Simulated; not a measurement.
# Preparing BiBrO (P4/nmm) as a host crystal

Aim: the runs on the perfect crystal BiBrO (P4/nmm) that a defect calculation needs first.

Method: plane-wave PAW DFT, r2SCAN; relaxation of the host's cell and atoms, in the first sound run; inputs show where later runs differ.

### Step 1. Starting point

The structure is tetragonal, space group P4/nmm (No. 129). Conventional cell: a = 3.928 Å, b = 3.928 Å, c = 8.394 Å, α = 90.00°, β = 90.00°, γ = 90.00°. Nearest to Bi lie 4 O at 2.33 Å and 4 Br at 3.19 Å. Nearest to Br lie 4 Bi at 3.19 Å. Nearest to O lie 4 Bi at 2.33 Å. Farther neighbours and most contacts between anions are not listed.

### Step 2. Host cell relaxation

Cell and atoms are relaxed together, until forces and stress fall under their thresholds.

Contents of cell/input.yaml:

```yaml
crystal:
  lattice:
    - [3.9278272, 0.0, 0.0]
    - [0.0, 3.9278272, 0.0]
    - [0.0, 0.0, 8.3943191]
  atoms:
    - { symbol: Bi, position: [0.0, 0.5, 0.85144309] }
    - { symbol: Bi, position: [0.5, 0.0, 0.14855691] }
    - { symbol: Br, position: [0.5, 0.0, 0.6652874] }
    - { symbol: Br, position: [0.0, 0.5, 0.3347126] }
    - { symbol: O, position: [0.0, 0.0, 0.0] }
    - { symbol: O, position: [0.5, 0.5, 0.0] }
basis:
  ecutwfc: 500
  xc_grid: 2
hamiltonian:
  xc: r2scan
kpoints:
  mp_grid: { grid: [7, 7, 4] }
scf:
  occupations: { method: fixed }
  max_iter: 100
relax:
  f_tol: 0.005
  max_steps: 60
  cell: {}
output:
  forces: true
  stress: true
checkpoint:
  write: "../cell.run"
  compress: false
  write_wavefunctions: false
  write_every: 100000
```

Command:

```sh
$ dft run input.yaml --threads 4 --pin off --max-ram 7536MiB --backend cpu --events-out ev --progress --plain --runs-dir out
```

Numbers of over 12 decimals in the logs are rounded to 6 here.

What it wrote:

```text
[... repeated set-up lines and file paths are left out, and long positions are rounded to six places ...]
Engine: dft, x86_64-unknown-linux-gnu
Pseudopotentials: kind: paw
Pseudopotential: Bi, paw, valence charge 15, recommended cutoff 500 eV (meta_gga), Bi.paw
Pseudopotential: Br, paw, valence charge 7, recommended cutoff 500 eV (meta_gga), Br.paw
Pseudopotential: O, paw, valence charge 6, recommended cutoff 500 eV (meta_gga), O.paw
Functional definition: r2SCAN
  parameter k0 = 0.174
  parameter k1 = 0.065
  parameter a1 = 4.9479
  exchange = r2scan_x(k0 = k0, k1 = k1, a1 = a1)
  correlation = r2scan_c
Crystal: 6 atoms, lattice volume = 129.506 Å³
Basis set: ecut = 500 eV, 3271 PW (Γ), exchange–correlation on 60×60×128 points (8 copies of the dense FFT grid, shifted against one another)
Bands: 34, of which v1, the nominal top of the filled ones, is band 28 counted from 1 (27 counted from 0)
Symmetry: 16 space group operations
Space group: P4/nmm (ITA 129), of the structure as read, at distance tolerance 5.1e-5 Å
k-points: 30 of 196
Non-local potential: Bi, projectors of the file, l = 0: 2, l = 1: 2, l = 2: 2, l = 3: 2
Non-local potential: Br, projectors of the file, l = 0: 2, l = 1: 2, l = 2: 2
Non-local potential: O, projectors of the file, l = 0: 2, l = 1: 2, l = 2: 1
PAW form: soft (Blöchl's): semilocal exchange-correlation on the pseudo side does not see the compensation charge
PAW frozen core: Bi, regenerated for the run's functional (the file was generated under x = pbe(κ = 0.804, μ = 0.219515), c = pbe(β = 0.066725))
PAW frozen core: Br, regenerated for the run's functional (the file was generated under x = pbe(κ = 0.804, μ = 0.219515), c = pbe(β = 0.066725))
PAW frozen core: O, regenerated for the run's functional (the file was generated under x = pbe(κ = 0.804, μ = 0.219515), c = pbe(β = 0.066725))
PAW one-centre angular grid: Bi, 590 points (default); XC on 160 Gauss nodes
PAW one-centre angular grid: Br, 302 points (default); XC on 160 Gauss nodes
PAW one-centre angular grid: O, 302 points (default); XC on 160 Gauss nodes
Initial density: superposition of atomic densities (neutral atoms: chi_scale 0, normalization atom), corrected by the library's trained network
Initial wavefunctions: pseudopotential atomic-orbital guess
Functional: x = r2scan, c = r2scan; τ floored in thin density (d = 2e-4 eV/Å³)
SCF iter   1: F=—  HF=-31547.180679 eV  |F-HF|=—  |Δ(HF+E_count)|=         —  Δρ=6.36e-3  dr2=6.57e-2  dr2_τ=1.21e-1  ethr=1.77e-3  ⟨swp⟩=5.2  Hψ=3697  notcnv=0  defer=112
preconditioner: auto → Resta (q_TF=auto, 2.373 Å⁻¹)  ε∞=3.0  [insulator: Δε(μ)=2.660 eV  Ē_g=17.305 eV  n_scr=30 (ndim 8)  ℏωp=24.4 eV  f_vac=0.032  ε∞_Penn≈3.0]
SCF iter   2: F=—  HF=-31547.245624 eV  |F-HF|=—  |Δ(HF+E_count)|=   6.49e-2  Δρ=3.50e-3  dr2=1.05e-2  dr2_τ=1.59e-3  ethr=1.17e-4  ⟨swp⟩=2.0  Hψ=1863  notcnv=0  defer=118
SCF iter   3: F=—  HF=-31547.246224 eV  |F-HF|=—  |Δ(HF+E_count)|=   6.00e-4  Δρ=1.28e-3  dr2=2.42e-3  dr2_τ=2.36e-4  ethr=1.88e-5  ⟨swp⟩=2.2  Hψ=1343  notcnv=0  defer=90
automatic band count: iteration 3 solves 33 bands in place of 34: the levels show a gap, and the empty bands left out lie too high to hold charge; the band table lists the bands solved (type scf.n_extra_bands for more)
SCF iter   4: F=—  HF=-31547.246166 eV  |F-HF|=—  |Δ(HF+E_count)|=   5.81e-5  Δρ=5.37e-4  dr2=3.41e-4  dr2_τ=3.46e-5  ethr=4.32e-6  ⟨swp⟩=2.0  Hψ=1534  notcnv=0  defer=90
SCF iter   5: F=—  HF=-31547.246147 eV  |F-HF|=—  |Δ(HF+E_count)|=   1.84e-5  Δρ=9.83e-5  dr2=7.27e-6  dr2_τ=7.84e-7  ethr=6.09e-7  ⟨swp⟩=2.0  Hψ=1327  notcnv=0  defer=90
SCF iter   6: F=—  HF=-31547.246184 eV  |F-HF|=—  |Δ(HF+E_count)|=   3.72e-5  Δρ=1.63e-5  dr2=3.03e-7  dr2_τ=2.49e-8  ethr=1.30e-8  ⟨swp⟩=3.2  Hψ=1989  notcnv=0  defer=24
SCF iter   7: F=-31547.246185 eV  HF=-31547.246185 eV  |F-HF|=1.10e-8  |Δ(HF+E_count)|=   2.34e-7  Δρ=3.25e-6  dr2=1.43e-8  dr2_τ=6.42e-10  ethr=1.79e-10  ⟨swp⟩=5.8  Hψ=4133  notcnv=0
SCF 1 converged in 7 iterations: F = -31547.246185 eV  dr2 = 1.43e-8
  greatest PAW one-centre occupation: 0.990 electrons in one spin orbital (limit 2), on the Bi atom at site 1 (counted from 0), in its partial waves of l = 2
relax step   1: F+E_penalty+E_count = -31547.24618461 eV  Δ(F+E_penalty+E_count) = +0.000e0 eV  max|allowed force component| = 5.745e-2 eV/Å  Δτ_max = 0.0000 Å  P = +0.209 GPa  Ω = 129.506 Å³  (7 SCF iters, dr2 threshold 1.00e-7 eV, accepted)
[... the SCF cycles and remarks between the steps are left out from here to the last step ...]
relax step   2: F+E_penalty+E_count = -31547.24679588 eV  Δ(F+E_penalty+E_count) = -6.113e-4 eV  max|allowed force component| = 8.131e-2 eV/Å  Δτ_max = 0.0137 Å  P = -0.016 GPa  Ω = 130.551 Å³  energy of the carried Pulay correction = -2.925e-4 eV  (7 SCF iters, dr2 threshold 2.49e-7 eV, accepted)
relax step   3: F+E_penalty+E_count = -31547.24779585 eV  Δ(F+E_penalty+E_count) = -1.000e-3 eV  max|allowed force component| = 1.159e-2 eV/Å  Δτ_max = 0.0126 Å  P = -0.022 GPa  Ω = 130.880 Å³  energy of the carried Pulay correction = -3.840e-4 eV  (6 SCF iters, dr2 threshold 4.13e-7 eV, accepted)
relax step   4: F+E_penalty+E_count = -31547.24804589 eV  Δ(F+E_penalty+E_count) = -2.500e-4 eV  max|allowed force component| = 1.287e-2 eV/Å  Δτ_max = 0.0105 Å  P = -0.009 GPa  Ω = 131.345 Å³  energy of the carried Pulay correction = -5.130e-4 eV  (6 SCF iters, dr2 threshold 2.43e-8 eV, accepted)
relax step   5: F+E_penalty+E_count = -31547.24799862 eV  Δ(F+E_penalty+E_count) = +4.726e-5 eV  max|allowed force component| = 3.668e-3 eV/Å  Δτ_max = 0.0060 Å  P = -0.001 GPa  Ω = 131.625 Å³  energy of the carried Pulay correction = -5.907e-4 eV  (7 SCF iters, dr2 threshold 1.04e-8 eV, accepted)
Initial wavefunctions: pseudopotential atomic-orbital guess (no wavefunctions were taken with the density)
iter 1 solved again at ethr=3.08e-7 eV; its pass at ethr=3.10e-3 eV (dr2=1.72e-4 eV) is discarded
SCF iter   1: F=—  HF=-31547.247344 eV  |F-HF|=—  |Δ(HF+E_count)|=         —  Δρ=2.66e-4  dr2=1.88e-6  dr2_τ=9.11e-7  ethr=3.08e-7  ⟨swp⟩=4.1  Hψ=7099  notcnv=0  defer=120
SCF iter   2: F=—  HF=-31547.248447 eV  |F-HF|=—  |Δ(HF+E_count)|=   1.10e-3  Δρ=1.34e-4  dr2=4.82e-7  dr2_τ=1.04e-5  ethr=3.35e-9  ⟨swp⟩=2.7  Hψ=1789  notcnv=0  defer=116
SCF iter   3: F=—  HF=-31547.248575 eV  |F-HF|=—  |Δ(HF+E_count)|=   1.28e-4  Δρ=1.49e-5  dr2=1.74e-7  dr2_τ=9.33e-8  ethr=8.60e-10  ⟨swp⟩=2.3  Hψ=1759  notcnv=0  defer=116
SCF iter   4: F=—  HF=-31547.248576 eV  |F-HF|=—  |Δ(HF+E_count)|=   1.14e-6  Δρ=3.05e-6  dr2=5.45e-9  dr2_τ=3.05e-9  ethr=3.11e-10  ⟨swp⟩=2.0  Hψ=1399  notcnv=0  defer=117
SCF iter   5: F=—  HF=-31547.248576 eV  |F-HF|=—  |Δ(HF+E_count)|=   3.81e-8  Δρ=9.61e-7  dr2=6.67e-10  dr2_τ=8.55e-11  ethr=9.73e-12  ⟨swp⟩=2.6  Hψ=1496  notcnv=0  defer=117
SCF iter   6: F=—  HF=-31547.248576 eV  |F-HF|=—  |Δ(HF+E_count)|=  2.11e-10  Δρ=2.43e-7  dr2=8.09e-11  dr2_τ=8.36e-12  ethr=1.19e-12  ⟨swp⟩=2.0  Hψ=1482  notcnv=0  defer=117
SCF iter   7: F=-31547.248576 eV  HF=-31547.248576 eV  |F-HF|=2.55e-11  |Δ(HF+E_count)|=  1.60e-10  Δρ=6.02e-8  dr2=8.32e-12  dr2_τ=4.49e-13  ethr=1.00e-12  ⟨swp⟩=5.0  Hψ=3979  notcnv=0
SCF 6 converged in 7 iterations: F = -31547.248576 eV  dr2 = 8.32e-12
relax step   6: F+E_penalty+E_count = -31547.24857588 eV  Δ(F+E_penalty+E_count) = -5.773e-4 eV  max|allowed force component| = 3.637e-3 eV/Å  Δτ_max = 0.0000 Å  P = -0.001 GPa  Ω = 131.625 Å³  stress off target by 1.78e-2 GPa  SCF on the basis re-selected at this cell (its energy is not comparable with the rows above)  (7 SCF iters)
basis re-selected at this cell: Δ(F+E_penalty+E_count) = -5.773e-4 eV, ΔP = -0.000 GPa vs the last step (what re-selecting the basis moved, of the pressure what is left beyond the Pulay correction that the steps carried, after the strain that the cell walked [...]
SCF converged after 7 iterations
Free energy (F): -31547.248576 eV
Harris-Foulkes:  -31547.248576 eV  (|F-HF|=2.55e-11)
Internal energy: -31547.248576 eV  (E = F + TS)
E sigma→0 (E₀):  -31547.248576 eV
Fermi energy:    6.364687 eV
--- Per-component energies (eV) ---
  E_band       = -311.608204
  E_kinetic    = 1220.157660
  E_local      = -6091.636296  (includes V_loc(G=0)·N_el)
  E_nonlocal   = 1366.531926
  E_hartree    = 2294.870255
  E_xc         = -932.715149
  E_vxc        = -755.326667  (∫ρ·V_xc dr)
  E_paw        = -26237.136755  (= ΣΔE_a)
  E_vpaw       = -686.853358  (= ΣTr[D̂ρ^β])
  E_aug_tail   = 0.001421  (compensation charges beyond the density's cutoff)
  E_vtau       = 45.776456  (kinetic-family band-sum trace: ∫τ·v_τ [+ j·A + Jᵃ·Aᵃ] dr)
  E_ewald      = -3168.692462
  E_core_change = 1.370825  (= ΣΔE_core)
  E_smearing   = -0.000000  (= −TS)
  E_closure    = 0.000000  (closes the sum)
  Σ components = -31547.248576   (vs F -31547.248576, Δ=0.00e0)
--- Forces (eV/Å), atoms counted from 1 ---
  atom   1  Bi     0.00000000     0.00000000    -0.00051107
  atom   2  Bi     0.00000000     0.00000000     0.00051107
  atom   3  Br     0.00000000     0.00000000    -0.00363666
  atom   4  Br     0.00000000     0.00000000     0.00363666
  atom   5  O      0.00000000     0.00000000     0.00000000
  atom   6  O      0.00000000     0.00000000    -0.00000000
  max |Σ_I F_I| component: 4.34e-19 eV/Å
--- Stress (GPa, compression-positive) ---
       -0.010378       0.000000       0.000000
        0.000000      -0.010378       0.000000
        0.000000       0.000000       0.017830
  P = ⅓ Tr σ = -0.0010 GPa (-0.010 kbar)
--- Relaxed structure (5 steps of the walk, 5 accepted, 1 SCFs on fresh bases) ---
  F+E_penalty+E_count = -31547.24857588 eV   max|allowed force component| = 3.637e-3 eV/Å   (the final SCF, on the basis selected at the relaxed cell)
  cell:  # Å, volume = 131.6255 Å³
    - [3.925791, 0, 0.0]
    - [0, 3.925791, 0.0]
    - [0.0, 0.0, 8.540548]
  atoms:
    - { symbol: Bi, position: [0, 0.5, 0.854032] }
    - { symbol: Bi, position: [0.5, 0, 0.145968] }
    - { symbol: Br, position: [0.5, 0, 0.668843] }
    - { symbol: Br, position: [0, 0.5, 0.331157] }
    - { symbol: O, position: [0, 0, 0] }
    - { symbol: O, position: [0.5, 0.5, 0] }
```

Elapsed: 11 s, on 4 threads of Intel Xeon 6975P-C (Granite Rapids), shared host; peak memory 0.67 GiB.

Relaxation path:

| step | energy less that of the first step (eV) | largest force component (eV/Å) | pressure (GPa) | volume (Å³) |
| --- | --- | --- | --- | --- |
| 1 | 0.0000 | 0.0575 | 0.21 | 129.51 |
| 2 | -0.0006 | 0.0813 | -0.02 | 130.55 |
| 3 | -0.0016 | 0.0116 | -0.02 | 130.88 |
| 4 | -0.0019 | 0.0129 | -0.01 | 131.34 |
| 5 | -0.0018 | 0.0037 | 0.00 | 131.63 |
| 6* | -0.0024 | 0.0036 | 0.00 | 131.63 |

Relaxation steps marked * repeat the geometry before them on a plane-wave basis chosen anew for their cell, so energy and pressure can jump there.

The run keeps the 16 symmetry operations that it works with, so distortions that break them were not tested.

| conventional cell, symmetrised | before | after | change |
| --- | --- | --- | --- |
| a (Å) | 3.928 | 3.926 | -0.1 % |
| b (Å) | 3.928 | 3.926 | -0.1 % |
| c (Å) | 8.394 | 8.541 | +1.7 % |
| volume (Å³/atom) | 21.58 | 21.94 | +1.6 % |

The atoms that moved most (Å, as changes of fractional coordinates times the final cell):

| atom | dx | dy | dz | length |
| --- | --- | --- | --- | --- |
| Br4 | 0.000 | 0.000 | -0.030 | 0.030 |
| Br3 | 0.000 | 0.000 | 0.030 | 0.030 |
| Bi2 | 0.000 | 0.000 | -0.022 | 0.022 |
| Bi1 | 0.000 | 0.000 | 0.022 | 0.022 |

Final coordinates:

```xyz
6
Lattice="3.9258 0.0000 0.0000 0.0000 3.9258 0.0000 0.0000 0.0000 8.5405" Properties=species:S:1:pos:R:3 pbc="T T T"
Bi    0.0000    1.9629    7.2939
Bi    1.9629    0.0000    1.2466
Br    1.9629    0.0000    5.7123
Br    0.0000    1.9629    2.8283
O     0.0000    0.0000    0.0000
O     1.9629    1.9629    0.0000
```

Numbers from this step:

```yaml
pressure: -9.75e-4 GPa
```

The relaxation ends with a largest force component of 0.0036 eV/Å and a pressure of 0.00 GPa.

### Step 3. Primitive cell on a dense mesh

A dense mesh gives the host's converged energy, against which the supercell's sampling is tested.

This step: plane-wave PAW DFT, r2SCAN; single point of the host's primitive cell on a dense mesh.

Contents of dense/input.yaml:

```yaml
crystal:
  lattice:
    - [3.9257908068, 0.0, 0.0]
    - [0.0, 3.9257908068, 0.0]
    - [0.0, 0.0, 8.5405476418]
  atoms:
    - { symbol: Bi, position: [0.0, 0.5, 0.8540322495] }
    - { symbol: Bi, position: [0.5, 0.0, 0.1459677505] }
    - { symbol: Br, position: [0.5, 0.0, 0.6688430223] }
    - { symbol: Br, position: [0.0, 0.5, 0.3311569777] }
    - { symbol: O, position: [0.0, 0.0, 0.0] }
    - { symbol: O, position: [0.5, 0.5, 0.0] }
basis:
  ecutwfc: 500
  xc_grid: 2
hamiltonian:
  xc: r2scan
kpoints:
  mp_grid: { grid: [7, 7, 4] }
scf:
  occupations: { method: fermi_dirac, width: 0.01 }
  max_iter: 80
```

What it wrote:

```text
[...]
Crystal: 6 atoms, lattice volume = 131.625 Å³
Basis set: ecut = 500 eV, 3335 PW (Γ), exchange–correlation on 60×60×128 points (8 copies of the dense FFT grid, shifted against one another)
Bands: 34, of which v1, the nominal top of the filled ones, is band 28 counted from 1 (27 counted from 0)
Symmetry: 16 space group operations
[...]
k-points: 30 of 196
[...]
SCF iter   1: F=—  HF=-31547.183770 eV  |F-HF|=—  |Δ(HF+E_count)|=         —  Δρ=6.23e-3  dr2=6.59e-2  dr2_τ=1.20e-1  ethr=1.77e-3  ⟨swp⟩=7.1  Hψ=4587  notcnv=0
[...]
SCF iter   7: F=-31547.248576 eV  HF=-31547.248576 eV  |F-HF|=8.67e-9  |Δ(HF+E_count)|=   2.35e-7  Δρ=3.69e-6  dr2=1.89e-8  dr2_τ=8.61e-10  ethr=2.35e-10  ⟨swp⟩=3.0  Hψ=2416  notcnv=0
SCF 1 converged in 7 iterations: F = -31547.248576 eV  dr2 = 1.89e-8
[...]
SCF converged after 7 iterations
Free energy (F): -31547.248576 eV
[...]
Internal energy: -31547.248576 eV  (E = F + TS)
E sigma→0 (E₀):  -31547.248576 eV
Fermi energy:    7.696171 eV
[...]
```

It took 1.6 s on 4 threads; peak memory 0.63 GiB; 5.6 s of CPU time.

### Step 4. Self-consistent run

This step: plane-wave PAW DFT, r2SCAN; single point of the defect-free supercell, a test of its k-points.

System of this step: BiBrO (P4/nmm). The cell holds 48 atoms: 16 Bi, 16 Br and 16 O. Cell: a = 11.104 Å, b = 11.104 Å, c = 8.541 Å, α = 90.0°, β = 90.0°, γ = 90.0°.

Contents of pristine.sampling/input.yaml:

```yaml
crystal:
  lattice:
    - [7.8515816136, 7.8515816136, 0.0]
    - [-7.8515816136, 7.8515816136, 0.0]
    - [0.0, 0.0, 8.5405476418]
  atoms:
    - { symbol: Bi, position: [0.125, 0.125, 0.8540322495] }
    - { symbol: Bi, position: [0.375, 0.375, 0.8540322495] }
    - { symbol: Bi, position: [0.125, 0.375, 0.1459677505] }
    - { symbol: Bi, position: [0.375, 0.125, 0.1459677505] }
    - { symbol: Br, position: [0.125, 0.375, 0.6688430223] }
    - { symbol: Br, position: [0.375, 0.125, 0.6688430223] }
    - { symbol: Br, position: [0.125, 0.125, 0.3311569777] }
    - { symbol: Br, position: [0.375, 0.375, 0.3311569777] }
    - { symbol: O, position: [0.0, 0.0, 0.0] }
    - { symbol: O, position: [0.25, 0.25, 0.0] }
    - { symbol: O, position: [0.0, 0.25, 0.0] }
    - { symbol: O, position: [0.25, 0.0, 0.0] }
    - { symbol: Bi, position: [0.125, 0.625, 0.8540322495] }
    - { symbol: Bi, position: [0.375, 0.875, 0.8540322495] }
    - { symbol: Bi, position: [0.125, 0.875, 0.1459677505] }
    - { symbol: Bi, position: [0.375, 0.625, 0.1459677505] }
    - { symbol: Br, position: [0.125, 0.875, 0.6688430223] }
    - { symbol: Br, position: [0.375, 0.625, 0.6688430223] }
    - { symbol: Br, position: [0.125, 0.625, 0.3311569777] }
    - { symbol: Br, position: [0.375, 0.875, 0.3311569777] }
    - { symbol: O, position: [0.0, 0.5, 0.0] }
    - { symbol: O, position: [0.25, 0.75, 0.0] }
    - { symbol: O, position: [0.0, 0.75, 0.0] }
    - { symbol: O, position: [0.25, 0.5, 0.0] }
    - { symbol: Bi, position: [0.625, 0.125, 0.8540322495] }
    - { symbol: Bi, position: [0.875, 0.375, 0.8540322495] }
    - { symbol: Bi, position: [0.625, 0.375, 0.1459677505] }
    - { symbol: Bi, position: [0.875, 0.125, 0.1459677505] }
    - { symbol: Br, position: [0.625, 0.375, 0.6688430223] }
    - { symbol: Br, position: [0.875, 0.125, 0.6688430223] }
    - { symbol: Br, position: [0.625, 0.125, 0.3311569777] }
    - { symbol: Br, position: [0.875, 0.375, 0.3311569777] }
    - { symbol: O, position: [0.5, 0.0, 0.0] }
    - { symbol: O, position: [0.75, 0.25, 0.0] }
    - { symbol: O, position: [0.5, 0.25, 0.0] }
    - { symbol: O, position: [0.75, 0.0, 0.0] }
    - { symbol: Bi, position: [0.625, 0.625, 0.8540322495] }
    - { symbol: Bi, position: [0.875, 0.875, 0.8540322495] }
    - { symbol: Bi, position: [0.625, 0.875, 0.1459677505] }
    - { symbol: Bi, position: [0.875, 0.625, 0.1459677505] }
    - { symbol: Br, position: [0.625, 0.875, 0.6688430223] }
    - { symbol: Br, position: [0.875, 0.625, 0.6688430223] }
    - { symbol: Br, position: [0.625, 0.625, 0.3311569777] }
    - { symbol: Br, position: [0.875, 0.875, 0.3311569777] }
    - { symbol: O, position: [0.5, 0.5, 0.0] }
    - { symbol: O, position: [0.75, 0.75, 0.0] }
    - { symbol: O, position: [0.5, 0.75, 0.0] }
    - { symbol: O, position: [0.75, 0.5, 0.0] }
basis:
  ecutwfc: 500
  xc_grid: 2
hamiltonian:
  xc: r2scan
kpoints:
  mp_grid: { grid: [1, 1, 1] }
scf:
  occupations: { method: fermi_dirac, width: 0.01 }
  max_iter: 80
```

What it wrote:

```text
[...]
Crystal: 48 atoms, lattice volume = 1053.004 Å³
Basis set: ecut = 500 eV, 26743 PW (Γ), exchange–correlation on 162×162×128 points (8 copies of the dense FFT grid, shifted against one another)
Bands: 272, of which v1, the nominal top of the filled ones, is band 224 counted from 1 (223 counted from 0)
Symmetry: 128 space group operations
[...]
k-points: 1
[...]
SCF iter   1: F=—  HF=-252376.141159 eV  |F-HF|=—  |Δ(HF+E_count)|=         —  Δρ=7.84e-3  dr2=8.45e-1  dr2_τ=1.06e0  ethr=1.77e-3  ⟨swp⟩=8.0  Hψ=1163  notcnv=0
[...]
SCF iter   7: F=-252376.624995 eV  HF=-252376.624995 eV  |F-HF|=9.96e-8  |Δ(HF+E_count)|=   1.55e-6  Δρ=3.74e-6  dr2=1.65e-7  dr2_τ=8.31e-9  ethr=2.23e-10  ⟨swp⟩=3.0  Hψ=600  notcnv=0
SCF 1 converged in 7 iterations: F = -252376.624995 eV  dr2 = 1.65e-7
[...]
SCF converged after 7 iterations
Free energy (F): -252376.624995 eV
[...]
Internal energy: -252376.624995 eV  (E = F + TS)
E sigma→0 (E₀):  -252376.624995 eV
Fermi energy:    7.703966 eV
[...]
```

Wall time 3.6 s (4 threads); peak memory 1.6 GiB; 13 s of CPU time.

This step gave:

```yaml
energy_over_dense_mesh: 0.02841 eV/atom
```

[end of part 1 of 3]

[Logs are printed without paths, hosts, clocks, repeated set-up lines and the standing remarks that a program may print on its own settings, such as how far it seeks lower states.]

[Hosts, paths, dates, database ids (printed as entryN), source tags and the programs' standing remarks are cut or masked in the printed files.]

[Runs of the host that timed out are not shown.]

[For some hosts the program warned that the k-mesh of the response run may be too coarse for force constants and the static dielectric constant; such warnings are not always shown.]

[The program warned that the k-mesh of a response run behind this text may be too coarse: force constants, and the static dielectric constant and all else formed from them, are not shown converged.]
